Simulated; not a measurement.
# Quasiparticle gap of HfIN (layers cut from the bulk crystal), part 2 of 3

Aim: the quasiparticle gap of HfIN (layers cut from the bulk crystal), starting from PBEsol.

PBEsol, then G0W0 on it, plane waves, PAW. Known limits of the many-body steps: not at the basis limit; coarse mesh for a sheet; no spin-orbit coupling.

So far: Set-up; Relaxation.

**3. The PBEsol band structure**

The cheap functional maps the bands first; the places of the edges decide which points the dearer methods must see.

This step: DFT, PBEsol, plane waves, PAW; PAW set soft_1.

The cell differs from the one that the last finished run ended in (c 62.600 → 57.100 Å).

input.yaml

```yaml
crystal:
  lattice:
    - [3.6386753935, 0.0, 0.0]
    - [-1.8193376967, 3.1511853269, 0.0]
    - [0.0, 0.0, 57.1]
  atoms:
    - { symbol: I, position: [0.6069530733, 0.3930469267, 0.3513734926] }
    - { symbol: Hf, position: [0.27361974, 0.72638026, 0.3894079724] }
    - { symbol: "N", position: [0.9402864067, 0.0597135933, 0.3963439252] }
    - { symbol: "N", position: [0.27361974, 0.72638026, 0.4267666621] }
    - { symbol: Hf, position: [0.9402864067, 0.0597135933, 0.433697563] }
    - { symbol: I, position: [0.6069530733, 0.3930469267, 0.4716045583] }
    - { symbol: I, position: [0.9402864067, 0.0597135933, 0.5283954417] }
    - { symbol: Hf, position: [0.6069530733, 0.3930469267, 0.566302437] }
    - { symbol: "N", position: [0.27361974, 0.72638026, 0.5732333379] }
    - { symbol: "N", position: [0.6069530733, 0.3930469267, 0.6036560748] }
    - { symbol: Hf, position: [0.27361974, 0.72638026, 0.6105920276] }
    - { symbol: I, position: [0.9402864067, 0.0597135933, 0.6486265074] }
  periodic: [true, true, false]
kpoints:
  mp_grid: { grid: [6, 6, 1] }
  band_path:
    path:
      - [0, 0, 0]
      - [0.5, 0, 0]
      - [0.3333333333333, 0.3333333333333, 0]
      - [0, 0, 0]
    npoints: 10
hamiltonian:
  xc: pbesol
  pseudopotentials: { kind: paw, paw: { folder: soft_1 }, xc_functional: pbe }
scf:
  occupations: { method: fermi_dirac, width: 0.02 }
  n_extra_bands: 8
output:
  eigenvalues: true
  forces: true
  stress: true
  write_density: true
  write_potential: true
  elf: true
  volumetric_format: npy
```

Launch:

```
> dft run input.yaml --threads 2 --pin off --max-ram 92160MiB --backend cuda --events-out ev --progress --plain --runs-dir out --devices 1 --max-vram 13GiB
```

Numbers of over 12 decimals in the logs are rounded to 6 here.

Output:

```text
[...]
GPUs: using 1 of 1 available (devices: 1).
[...]
GPU FFT provider: cuFFT
GPU libraries: cuBLAS 13.8.2, cuFFT 12.4.0, cuSOLVER 12.3.4
Crystal: 12 atoms, lattice volume = 654.717 Å³
Basis set: ecut = 420 eV, 12599 PW (Γ), exchange–correlation on 50×50×768 points (8 copies of the dense FFT grid, shifted against one another)
Bands: 104, of which v1, the nominal top of the filled ones, is band 96 counted from 1 (95 counted from 0)
Symmetry: 12 space group operations
[...]
k-points: 7 of 36
[...]
GPU buffer pool allocated for 240000 grid points (all kernels)
[...]
SCF iter   1: F=—  HF=-93669.642073 eV  |F-HF|=—  |Δ(HF+E_count)|=         —  Δρ=7.24e-2  dr2=5.77e1  ethr=3.10e-3  ⟨swp⟩=10.4  Hψ=4187  notcnv=0
[...]
SCF iter  15: F=-93656.249174 eV  HF=-93656.249174 eV  |F-HF|=1.54e-8  |Δ(HF+E_count)|=   2.04e-8  Δρ=1.45e-6  dr2=3.76e-8  ethr=5.21e-11  ⟨swp⟩=29.1  Hψ=9772  notcnv=0
SCF 1 converged in 15 iterations: F = -93656.249174 eV  dr2 = 3.76e-8
[...]
NSCF: frozen V_eff on 31 k-points
WARN: The output density's exchange-correlation potential varies sharply where the density is thin. Do not read a vacuum level from v_tot or v_xc, or from such a field of the output density. On a cell that repeats whose density bears no net charge and no dipole along the vacuum's axis use v_es (v_loc + v_h of the components); under efield.dipole_correction with no amplitude use v_es + v_field, which holds any externa [...]
SCF converged after 15 iterations
Free energy (F): -93656.249174 eV
[...]
Internal energy: -93656.249174 eV  (E = F + TS)
E sigma→0 (E₀):  -93656.249174 eV
Fermi energy:    -4.469139 eV
[...]
--- Forces (eV/Å), atoms counted from 1 ---
  atom   1  I     -0.00000000    -0.00000000    -0.11391858
  atom   2  Hf    -0.00000000     0.00000000    -0.06346504
  atom   3  N      0.00000000    -0.00000000    -0.01451123
  atom   4  N     -0.00000000     0.00000000     0.00391900
  atom   5  Hf     0.00000000    -0.00000000    -0.01357164
  atom   6  I      0.00000000    -0.00000000     0.00541718
  atom   7  I     -0.00000000     0.00000000    -0.00541718
  atom   8  Hf    -0.00000000     0.00000000     0.01357164
  atom   9  N      0.00000000    -0.00000000    -0.00391900
  atom  10  N     -0.00000000     0.00000000     0.01451123
  atom  11  Hf     0.00000000    -0.00000000     0.06346504
  atom  12  I      0.00000000     0.00000000     0.11391858
  max |Σ_I F_I| component: 1.32e-16 eV/Å
--- 2D stress c σ (N/m, compression-positive) ---
        5.213037      -0.000000       0.000000
       -0.000000       5.213037       0.000000
        0.000000       0.000000       0.000000
  P = ½ c Tr σ = 5.2130 N/m
--- Band table (eV; the first three rows and the last of 7) ---
  k-point 0: bands = [... 92 lower, -4.9513, -4.9513, -4.8910, -4.8910, -2.8162, -2.7362, -2.7325, -2.7325, ... 4 higher]
  k-point 1: bands = [... 92 lower, -5.6051, -5.5753, -5.4213, -5.3183, -2.5960, -2.5184, -2.4538, -2.4214, ... 4 higher]
  k-point 2: bands = [... 92 lower, -6.3029, -6.1618, -6.1356, -6.0209, -2.2985, -2.2225, -2.1858, -2.1483, ... 4 higher]
  k-point 6: bands = [... 92 lower, -7.2491, -7.1359, -6.2060, -6.2060, -4.0343, -4.0343, -2.7232, -2.7232, ... 4 higher]
```

The job ended after 13 s (1 × NVIDIA H100 80GB HBM3 (shared by 6 runs) with 2 threads of AMD EPYC 7R13 (Zen 3), shared host; peak memory 1.3 GiB; 13 s of CPU time).

Numbers from this step:

```yaml
filled_bands: 96
gap: 0.8567 eV
valence_top_at: Γ
conduction_bottom_at: K
least_direct_gap: 2.075 eV
cell_height: 57.10 Å
thickness_between_outer_atoms: 16.97 Å
ionisation_potential_top_face: 4.891 eV
electron_affinity_top_face: 4.034 eV
```

The gap is indirect, with the least direct gap 1.22 eV higher.

Electronic bands along the path, in eV, zero at the top of the highest nominally filled band:

```tsv
point	band 93	band 94	band 95	band 96	band 97	band 98	band 99	band 100
Γ	-0.06	-0.06	0.00	0.00	2.07	2.15	2.16	2.16
halfway	-1.11	-1.02	-0.91	-0.80	2.43	2.56	2.57	2.62
M	-1.61	-1.57	-1.57	-1.49	1.93	1.96	2.84	2.90
halfway	-1.83	-1.83	-1.53	-1.51	1.24	1.29	2.59	2.59
K	-2.36	-2.24	-1.31	-1.31	0.86	0.86	2.17	2.17
halfway	-1.44	-1.30	-1.14	-0.98	2.26	2.33	2.81	2.89
Γ	-0.06	-0.06	0.00	0.00	2.07	2.15	2.16	2.16
```

ELF in the ca plane at fractional y = 0.060, with atoms of N and Hf and I within 0.2 Å of it. It is the smooth field of the valence electrons, not physical close to the nuclei.

Ten even steps from '0' (0.00) to '9' (0.86), each cell a mean:
```
00000000000000000000001596168479997201000038
00000000000000000111101389787359985112210027
00000000000000012445431257885125642245542115
00000000000000135777763112332122211477776202
00000000000000257888885111101355422578888410
00000000000001357888885112101467522577888510
00000000000000247888884111111344312578887400
00000000000000124677752124553112211367775103
00000000000000001233321269986236762134431016
00000000000000000000000488578369996111100028
```
Columns run along c (16.0 Å, from fractional 0.23 to 0.51 of the cell), rows up along a (3.6 Å). Atoms in or near the plane, at fractional coordinates: N at (0.40, 0.94), Hf at (0.43, 0.94).

Valence density in the ca plane at fractional y = 0.060, with atoms of N and Hf and I within 0.2 Å of it. It is the smooth field of the valence electrons, not physical close to the nuclei.

Ten steps, logarithmic in the rise over the least value, from '0' (0 e/Å³) to '9' (14 e/Å³), each cell a mean:
```
00124899742100000000123699963100000000000000
00124788632110000000113479853100000000000000
00012455422111111111112345432100000000000000
10011233221122211122211223221000000000000000
11000111111233222233211111110000000000000000
11000111111233322233311111100000000000000000
10001122111233221233211122110000000000000000
10012333321122111122112233321000000000000000
00013566432111100111112356532100000000000000
00124799632110000000123589853100000000000000
```
Columns run along c (16.0 Å, from fractional 0.49 to 0.77 of the cell), rows up along a (3.6 Å). Atoms in or near the plane, at fractional coordinates: I at (0.53, 0.94), I at (0.65, 0.94).

**4. One-shot GW**

G0W0 replaces the xc potential by the self-energy, built once from these orbitals. Only a window of levels is corrected, while the sums run over the empty bands that the input names. This step takes PAW set soft_1 files.

This step: G0W0 on PBEsol, plane waves, PAW; PAW set soft_1.

input.yaml: that of step 3 with these lines changed.

```diff
@@ -21,9 +21,2 @@
   mp_grid: { grid: [6, 6, 1] }
-  band_path:
-    path:
-      - [0, 0, 0]
-      - [0.5, 0, 0]
-      - [0.3333333333333, 0.3333333333333, 0]
-      - [0, 0, 0]
-    npoints: 10
 hamiltonian:
@@ -32,11 +25,9 @@
 scf:
-  occupations: { method: fermi_dirac, width: 0.02 }
-  n_extra_bands: 8
-output:
-  eigenvalues: true
-  forces: true
-  stress: true
-  write_density: true
-  write_potential: true
-  elf: true
-  volumetric_format: npy
+  occupations: { method: fixed }
+  convergence: { dr2_threshold: 1.0e-10 }
+gw:
+  n_empty_bands: 779
+  ecut_chi: 65.0
+  qp_bands: [v4, c4]
+  qp_kpoints: band_edges
+  screening: { model: contour_deformation }
```

Output:

```text
GPUs: using 1 of 1 available (devices: 1).
[...]
GPU FFT provider: cuFFT
GPU libraries: cuBLAS 13.8.2, cuFFT 12.4.0, cuSOLVER 12.3.4
Crystal: 12 atoms, lattice volume = 654.717 Å³
Basis set: ecut = 420 eV, 12599 PW (Γ)
Bands: 116, of which v1, the nominal top of the filled ones, is band 96 counted from 1 (95 counted from 0)
Symmetry: 12 space group operations
[...]
k-points: 7 of 36
[...]
GPU buffer pool allocated for 240000 grid points (all kernels)
[...]
SCF iter   1: F=—  HF=-93669.540430 eV  |F-HF|=—  |Δ(HF+E_count)|=         —  Δρ=7.24e-2  dr2=5.54e1  ethr=3.10e-3  ⟨swp⟩=6.0  Hψ=3453  notcnv=0  defer=126
[...]
SCF iter  18: F=-93656.249231 eV  HF=-93656.249231 eV  |F-HF|=6.98e-10  |Δ(HF+E_count)|=  5.09e-10  Δρ=2.94e-8  dr2=9.38e-12  ethr=1.00e-12  ⟨swp⟩=2.6  Hψ=1453  notcnv=0
SCF 1 converged in 18 iterations: F = -93656.249231 eV  dr2 = 9.38e-12
[...]
the band table was solved once the SCF had ended and its energy, with any forces and stress, was formed, with the checks that follow a solve (4328 applications of the Hamiltonian). They found nothing against the state; the energy, forces and stress were not computed again (output.eigenvalues in the input reference)
[...]
G₀W₀ screening: q 1/7
[... further progress lines ...]
SCF converged after 18 iterations
Free energy (F): -93656.249231 eV
[...]
Internal energy: -93656.249231 eV  (E = F + TS)
E sigma→0 (E₀):  -93656.249231 eV
Fermi energy:    -4.891104 eV
[...]
--- Band table (eV; the first three rows and the last of 7) ---
  k-point 0: bands = [... 92 lower, -4.9513, -4.9513, -4.8911, -4.8911, -2.8162, -2.7362, -2.7325, -2.7325, ... 16 higher]
  k-point 1: bands = [... 92 lower, -5.6051, -5.5754, -5.4213, -5.3184, -2.5961, -2.5184, -2.4538, -2.4215, ... 16 higher]
  k-point 2: bands = [... 92 lower, -6.3029, -6.1619, -6.1357, -6.0210, -2.2985, -2.2226, -2.1858, -2.1483, ... 16 higher]
  k-point 6: bands = [... 92 lower, -7.2491, -7.1360, -6.2060, -6.2060, -4.0344, -4.0344, -2.7232, -2.7232, ... 16 higher]
  ° read free of the cell's end (the report's vacuum.weakly_bound_levels)
--- G₀W₀: contour deformation, 7 samples at zero and on the imaginary axis and 2 off it, 36 q-points, 779 empty bands' worth ---
  eigenvalues of the whole cell's RPA ε∞ on this k-mesh (on a slab, of 1 + 4πα/V) = 1.3001, 3.3941, 3.3941; static W/v taken at q = 0 is 0.403989
  gw.qp_kpoints: band_edges: 6 of 7 stored k-points solved, in 1 pass; an edge of the gap read off the rows below is read off those points alone
    valence top: of the k-points left out ik 4 came nearest to being solved in a further pass, in band 96 (counted from 1, as in the quasiparticle table): it holds the edge there only if its correction is more favourable than any solved in that band by at least 0.601 eV; those differ by 0.415 eV
    conduction bottom: of the k-points left out ik 4 came nearest to being solved in a further pass, in band 97 (counted from 1, as in the quasiparticle table): it holds the edge there only if its correction is more favourable than any solved in that band by at least 1.090 eV; those differ by 0.365 eV
    ik  band        ε_KS         Σx   Σc(E_QP)       V_xc       Z   E_QP_lin       E_QP  E_QP is
     0    93     -4.9513   -18.4721     1.6187   -16.3795  0.7881    -5.4284    -5.4252  root
     0    94     -4.9513   -18.4721     1.6187   -16.3795  0.7881    -5.4284    -5.4252  root
     0    95     -4.8911   -18.5461     1.6316   -16.4728  0.7916    -5.3354    -5.3328  root
     0    96     -4.8911   -18.5461     1.6316   -16.4728  0.7916    -5.3354    -5.3328  root
     0    97     -2.8162    -8.3439    -3.9101   -12.8013  0.8053    -2.2650    -2.2689  root
     0    98     -2.7362    -8.5039    -3.9133   -12.9876  0.8044    -2.1616    -2.1659  root
     0    99     -2.7325   -11.1413    -4.5831   -16.6638  0.7845    -1.7780    -1.7931  root
     0   100     -2.7325   -11.1413    -4.5831   -16.6638  0.7845    -1.7780    -1.7931  root
     1    93     -5.6051   -17.7867     1.5176   -15.7907  0.7859    -6.0871    -6.0835  root
     1    94     -5.5754   -19.7085     2.2793   -17.2066  0.7752    -5.7986    -5.7980  root
     1    95     -5.4213   -18.1810     1.6786   -16.0135  0.7846    -5.9139    -5.9102  root
     1    96     -5.3184   -18.2875     1.6666   -16.1705  0.7882    -5.7716    -5.7688  root
     1    97     -2.5961   -11.0084    -4.3216   -16.2343  0.7867    -1.6784    -1.6919  root
     1    98     -2.5184   -11.1756    -4.2933   -16.3833  0.7850    -1.5902    -1.6040  root
     1    99     -2.4538   -11.6732    -4.4403   -17.0392  0.7821    -1.5130    -1.5282  root
     1   100     -2.4215   -11.7508    -4.4273   -17.1056  0.7818    -1.4786    -1.4940  root
     2    93     -6.3029   -17.6728     1.7838   -15.3337  0.7780    -6.8634    -6.8581  root
     2    94     -6.1619   -19.8284     2.4257   -17.1487  0.7724    -6.4168    -6.4159  root
     2    95     -6.1357   -18.1736     1.9277   -15.7219  0.7763    -6.6645    -6.6597  root
     2    96     -6.0210   -18.2596     1.8944   -15.8850  0.7811    -6.5050    -6.5012  root
     2    97     -2.2985   -10.8379    -4.2518   -16.0019  0.7849    -1.3719    -1.3864  root
     2    98     -2.2226   -11.7582    -4.4912   -17.2002  0.7796    -1.2544    -1.2719  root
     2    99     -2.1858   -11.0112    -4.2646   -16.2108  0.7800    -1.2343    -1.2509  root
     2   100     -2.1483   -11.9018    -4.5106   -17.3739  0.7782    -1.1686    -1.1870  root
     3    93     -6.5036   -17.9811     2.0081   -15.3941  0.7740    -7.0888    -7.0825  root
     3    94     -6.4644   -20.3927     2.6752   -17.5234  0.7656    -6.6591    -6.6585  root
     3    95     -6.4611   -18.5801     2.1204   -15.9664  0.7704    -6.9587    -6.9543  root
     3    96     -6.3792   -18.5354     2.0513   -16.0354  0.7769    -6.8311    -6.8279  root
     3    97     -2.9618   -10.2176    -4.1645   -15.2454  0.7892    -2.0865    -2.0985  root
     3    98     -2.9285   -10.2096    -4.1641   -15.2389  0.7886    -2.0512    -2.0633  root
     3    99     -2.0512   -11.7709    -4.7064   -17.4660  0.7740    -1.0411    -1.0624  root
     3   100     -1.9949   -11.8621    -4.7450   -17.6051  0.7728    -0.9744    -0.9969  root
     5    93     -6.7863   -19.1260     2.4954   -16.2095  0.7647    -7.2108    -7.2074  root
     5    94     -6.7506   -19.9774     2.6943   -16.9943  0.7640    -7.0407    -7.0393  root
     5    95     -6.4562   -20.6673     2.7981   -17.6714  0.7634    -6.6547    -6.6541  root
     5    96     -6.4050   -20.6976     2.7396   -17.7937  0.7646    -6.5697    -6.5693  root
     5    97     -3.4224   -11.0311    -4.0032   -15.9300  0.7893    -2.5147    -2.5268  root
     5    98     -3.3776   -11.1593    -4.0364   -16.1064  0.7878    -2.4542    -2.4670  root
     5    99     -2.2409   -10.7506    -4.2799   -15.9062  0.7861    -1.3512    -1.3652  root
     5   100     -2.1575   -10.8372    -4.4463   -16.1858  0.7826    -1.2390    -1.2553  root
     6    93     -7.2491   -19.9268     2.9872   -16.6075  0.7504    -7.5837    -7.5813  root
     6    94     -7.1360   -19.9678     2.9401   -16.7209  0.7560    -7.4448    -7.4428  root
     6    95     -6.2060   -21.8324     3.0798   -18.6876  0.7613    -6.2711    -6.2710  root
     6    96     -6.2060   -21.8324     3.0798   -18.6876  0.7613    -6.2711    -6.2710  root
     6    97     -4.0344   -11.4345    -3.6958   -15.9882  0.7923    -3.1663    -3.1766  root
     6    98     -4.0344   -11.4345    -3.6958   -15.9882  0.7923    -3.1663    -3.1766  root
     6    99     -2.7232   -10.5839    -4.4372   -15.9006  0.7886    -1.8297    -1.8438  root
     6   100     -2.7232   -10.5839    -4.4372   -15.9006  0.7886    -1.8297    -1.8438  root
```

Run time: 1.7 min. Hardware: 1 × NVIDIA H100 80GB HBM3 (shared by 6 runs) with 2 threads; peak memory 3.6 GiB; 2.5 min of CPU time.

Numbers from this step:

```
bands summed                                 : 875
plane waves in the screening matrix          : 825
q-points in the mesh                         : 36
G0W0 gap on the mesh                         : 2.156 eV
k of the valence top                         : 0, 0, 0
k of the conduction bottom                   : 0.3333, 0.3333, 0
starting gap on the mesh                     : 0.8567 eV
Z at the valence top                         : 0.7916
Z at the conduction bottom                   : 0.7923
least direct G0W0 gap on the computed points : 3.064 eV
```

The gap on the mesh goes from 0.86 eV to 2.16 eV, a correction of +1.30 eV. Between the two edge states, bare exchange in place of the xc potential would open the gap by 6.63 eV, and correlation takes back 5.33 eV.

Limits: finite bands, cutoff and mesh; coarse mesh for a sheet; no spin-orbit coupling. v1 is the top filled band, c1 the lowest empty one. The levels before and after the correction (eV, zero at the valence-band top of each column):

```tsv
	conduction bottom	valence top
Kohn-Sham	0.86	0.00
G0W0	2.16	0.00
```

```tsv
	level	occupation	energy (eV)
Kohn-Sham	Γ v3	2	-0.060
Kohn-Sham	Γ v2-v1	2	0.000
Kohn-Sham	Γ c1	0	2.075
Kohn-Sham	Γ c2	0	2.155
Kohn-Sham	Γ c3	0	2.159
Kohn-Sham	(0.333 0.333 0) v3	2	-2.245
Kohn-Sham	(0.333 0.333 0) v2-v1	2	-1.315
Kohn-Sham	(0.333 0.333 0) c1-c2	0	0.857
Kohn-Sham	(0.333 0.333 0) c3	0	2.168
G0W0	Γ v3	2	-0.092
G0W0	Γ v2-v1	2	0.000
G0W0	Γ c1	0	3.064
G0W0	Γ c2	0	3.167
G0W0	Γ c3	0	3.540
G0W0	(0.333 0.333 0) v3	2	-2.110
G0W0	(0.333 0.333 0) v2-v1	2	-0.938
G0W0	(0.333 0.333 0) c1-c2	0	2.156
G0W0	(0.333 0.333 0) c3	0	3.489
```

The parts of the quasiparticle energy at the two band edges (eV; QP = start + Σx + Σc − Vxc):

```tsv
run	edge	start	Σx	Σc	Vxc	Z	QP
G0W0	valence top	-4.89	-18.55	1.63	-16.47	0.79	-5.33
G0W0	conduction bottom	-4.03	-11.43	-3.70	-15.99	0.79	-3.18
```

(Part 2 of 3 ends here.)

[Paths, hosts, dates, memory and timing lines, banners, echoed tables and standing remarks are left out of the program output.]

[Logs are printed without paths, hosts, clocks, repeated set-up lines and the standing remarks that a program may print on its own settings, such as how far it seeks lower states.]

[Runs of the session that timed out or met a known fault of the program may be left out.]

[Cells called generated may have been cut or substituted from an entry of the Crystallography Open Database or the Materials Project.]

[Hosts, paths, dates, database ids (printed as entryN), source tags and the programs' standing remarks are cut or masked in the printed files.]
